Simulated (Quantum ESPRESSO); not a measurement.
# CaO (Lime): the gap against the share of exact exchange

How does the gap of CaO (Lime) depend on the share of exact exchange in a hybrid functional?

Method: DFT PBE, scalar-relativistic, plane waves, PseudoDojo norm-conserving pseudopotentials, table sr-pbe-0.4.1-standard, in the first sound run; inputs show where later runs differ, in Quantum ESPRESSO 7.5.

This is a report of a sequence of runs, with most program output left out.

## (1) The structure

It takes space group Fm-3m (No. 225, cubic). Conventional cell: a = 4.813 Å, b = 4.813 Å, c = 4.813 Å, α = 90.00°, β = 90.00°, γ = 90.00°. Nearest to Ca lie 6 O at 2.41 Å. Nearest to O lie 6 Ca at 2.41 Å. Farther neighbours and most contacts between anions are not listed.

## (2) Ground state

The semilocal ground state, on a finer mesh, as the point of departure.

Contents of scf.in:

```
&CONTROL
  calculation = 'scf'
  prefix      = 'x'
  outdir      = './tmp'
  pseudo_dir  = './pseudo'
  tprnfor     = .true.
  tstress     = .true.
/
&SYSTEM
  ibrav       = 0
  nat         = 2
  ntyp        = 2
  ecutwfc     = 84.0
  occupations = 'fixed'
  nbnd        = 10
/
&ELECTRONS
  conv_thr         = 1.0d-12
  mixing_beta      = 0.7
  electron_maxstep = 100
/
ATOMIC_SPECIES
 Ca     40.0780  Ca.upf
 O      15.9990  O.upf
CELL_PARAMETERS angstrom
     0.000000000    2.406500000    2.406500000
     2.406500000    0.000000000    2.406500000
     2.406500000    2.406500000    0.000000000
ATOMIC_POSITIONS crystal
 Ca     0.000000000   0.000000000   0.000000000
 O      0.500000000   0.500000000   0.500000000
K_POINTS automatic
 8 8 8 0 0 0
```

Started as:

```console
$ OMP_NUM_THREADS=1 mpirun -n 4 pw.x -nk 4 -in scf.in > scf.out
```

Run time: 5.6 s. Hardware: 4 MPI ranks of Arm Neoverse V2, shared host; peak memory 0.08 GiB; 22 s of CPU time.

Numbers from this step:

| Quantity | Value |
| --- | --- |
| free energy | -1507.1633 eV |
| energy per atom | -753.5817 eV |
| volume per atom | 13.94 Å³ |
| pressure | 0.8880 GPa |
| gap on the ground-state mesh | 3.662 eV |

At this level the gap is 3.66 eV on the k-mesh of the self-consistent run, which can miss the band edges.

## (3) Hybrid run, α = 0.01

A share α of the semilocal exchange (in the screened form, of its short-range part) is replaced by exact exchange; cell, mesh and files are the same in all hybrid runs, which are listed by α.

This step: DFT PBE0-type hybrid, scalar-relativistic, plane waves, PseudoDojo norm-conserving pseudopotentials, table sr-pbe-0.4.1-standard (Quantum ESPRESSO 7.5).

Contents of scf.in:

```
&CONTROL
  calculation = 'scf'
  prefix      = 'x'
  outdir      = './tmp'
  pseudo_dir  = './pseudo'
  tprnfor     = .false.
  tstress     = .false.
/
&SYSTEM
  ibrav        = 0
  nat          = 2
  ntyp         = 2
  ecutwfc      = 84.0
  input_dft    = 'pbe0'
  occupations  = 'fixed'
  nbnd         = 10
  nqx1         = 4
  nqx2         = 4
  nqx3         = 4
  ecutfock     = 126
  exx_fraction = 0.01
/
&ELECTRONS
  conv_thr         = 1.0d-08
  mixing_beta      = 0.7
  electron_maxstep = 100
/
ATOMIC_SPECIES
 Ca     40.0780  Ca.upf
 O      15.9990  O.upf
CELL_PARAMETERS angstrom
     0.000000000    2.406500000    2.406500000
     2.406500000    0.000000000    2.406500000
     2.406500000    2.406500000    0.000000000
ATOMIC_POSITIONS crystal
 Ca     0.000000000   0.000000000   0.000000000
 O      0.500000000   0.500000000   0.500000000
K_POINTS automatic
 4 4 4 0 0 0
```

It took 16 s on 4 MPI ranks; peak memory 0.2 GiB; 63 s of CPU time.

Numbers from this step:

```
free energy                 : -1506.4181 eV
energy per atom             : -753.2091 eV
gap on the mesh of this run : 3.748 eV
```

At α = 0.01 the gap is 3.748 eV.

## (4) Hybrid run, α = 0.05

The geometry of step 3 again, with the exact exchange changed.

scf.in, as its differences from that of step 3:

```diff
@@ -20,3 +20,3 @@
   ecutfock     = 126
-  exx_fraction = 0.01
+  exx_fraction = 0.05
 /
```

Run time: 22 s. Hardware: 4 MPI ranks; peak memory 0.2 GiB; 86 s of CPU time.

At α = 0.05 the gap is 4.121 eV, +373 meV from α = 0.01.

## (5) Hybrid run, α = 0.1

The geometry of step 4 again, with the exact exchange changed.

scf.in, as its differences from that of step 4:

```diff
@@ -20,3 +20,3 @@
   ecutfock     = 126
-  exx_fraction = 0.05
+  exx_fraction = 0.1
 /
```

It took 21 s on 4 MPI ranks; peak memory 0.2 GiB.

At α = 0.1 the gap is 4.592 eV, +471 meV from α = 0.05.

## (6) Hybrid run, α = 0.15

Against step 5, at the same geometry, the exact exchange changes.

scf.in, as its differences from that of step 5:

```diff
@@ -20,3 +20,3 @@
   ecutfock     = 126
-  exx_fraction = 0.1
+  exx_fraction = 0.15
 /
```

The job ended after 26 s (4 MPI ranks; peak memory 0.2 GiB).

At α = 0.15 the gap is 5.069 eV, +476 meV from α = 0.1.

## (7) Hybrid run, α = 0.2

Against step 6, at the same geometry, the exact exchange changes.

scf.in, as its differences from that of step 6:

```diff
@@ -20,3 +20,3 @@
   ecutfock     = 126
-  exx_fraction = 0.15
+  exx_fraction = 0.2
 /
```

Run time: 26 s. Hardware: 4 MPI ranks; peak memory 0.2 GiB; 1.7 min of CPU time.

At α = 0.2 the gap is 5.550 eV, +481 meV from α = 0.15.

## (8) Hybrid run, α = 0.25

The geometry of step 7 again, with the exact exchange changed.

scf.in, as its differences from that of step 7:

```diff
@@ -20,3 +20,3 @@
   ecutfock     = 126
-  exx_fraction = 0.2
+  exx_fraction = 0.25
 /
```

Elapsed: 32 s, on 4 MPI ranks; peak memory 0.2 GiB; 2.1 min of CPU time.

At α = 0.25 the gap is 6.035 eV, +485 meV from α = 0.2.

## (9) Hybrid run, α = 0.3

Against step 8, at the same geometry, the exact exchange changes.

scf.in, as its differences from that of step 8:

```diff
@@ -20,3 +20,3 @@
   ecutfock     = 126
-  exx_fraction = 0.25
+  exx_fraction = 0.3
 /
```

It took 31 s on 4 MPI ranks; peak memory 0.2 GiB; 2 min of CPU time.

At α = 0.3 the gap is 6.525 eV, +490 meV from α = 0.25.

## (10) Hybrid run, α = 0.35

Against step 9, at the same geometry, the exact exchange changes.

scf.in, as its differences from that of step 9:

```diff
@@ -20,3 +20,3 @@
   ecutfock     = 126
-  exx_fraction = 0.3
+  exx_fraction = 0.35
 /
```

Run time: 35 s. Hardware: 4 MPI ranks; peak memory 0.2 GiB; 2.3 min of CPU time.

At α = 0.35 the gap is 7.018 eV, +494 meV from α = 0.3.

## (11) Hybrid run, α = 0.4

The geometry of step 10 again, with the exact exchange changed.

scf.in, as its differences from that of step 10:

```diff
@@ -20,3 +20,3 @@
   ecutfock     = 126
-  exx_fraction = 0.35
+  exx_fraction = 0.4
 /
```

The job ended after 35 s (4 MPI ranks; peak memory 0.2 GiB).

At α = 0.4 the gap is 7.515 eV, +497 meV from α = 0.35.

## (12) Hybrid run, α = 0.45

Against step 11, at the same geometry, the exact exchange changes.

scf.in, as its differences from that of step 11:

```diff
@@ -20,3 +20,3 @@
   ecutfock     = 126
-  exx_fraction = 0.4
+  exx_fraction = 0.45
 /
```

Run time: 41 s. Hardware: 4 MPI ranks; peak memory 0.2 GiB; 2.8 min of CPU time.

At α = 0.45 the gap is 8.015 eV, +500 meV from α = 0.4.

## (13) Outcome

```yaml
alpha_0p01: gap 3.748 eV
alpha_0p05: gap 4.121 eV
alpha_0p1: gap 4.592 eV
alpha_0p15: gap 5.069 eV
alpha_0p2: gap 5.550 eV
alpha_0p25: gap 6.035 eV
alpha_0p3: gap 6.525 eV
alpha_0p35: gap 7.018 eV
alpha_0p4: gap 7.515 eV
alpha_0p45: gap 8.015 eV
```

**Reading.** The gap grows almost linearly with the share α of exact exchange: E_g = 3.63 eV + 9.70 eV · α, with a largest miss of 24 meV. The exchange is unscreened, so its long-range part is mixed in too and converges slowly with the mesh. The gap is read on the 4×4×4 mesh, with exchange summed on 4×4×4 points; an extremum off the mesh would lower it, and a coarse exchange sum shifts gap and slope. Total energies of these runs are not comparable with the semilocal one. The pseudopotentials and their core corrections were made with PBE.

[Launcher and loader lines and one remark on files are left out of these logs.]

[Logs are printed without paths, hosts, clocks, repeated set-up lines and the standing remarks that a program may print on its own settings, such as how far it seeks lower states.]

[Hosts, paths, dates, database ids (printed as entryN), source tags and the programs' standing remarks are cut or masked in the printed files.]
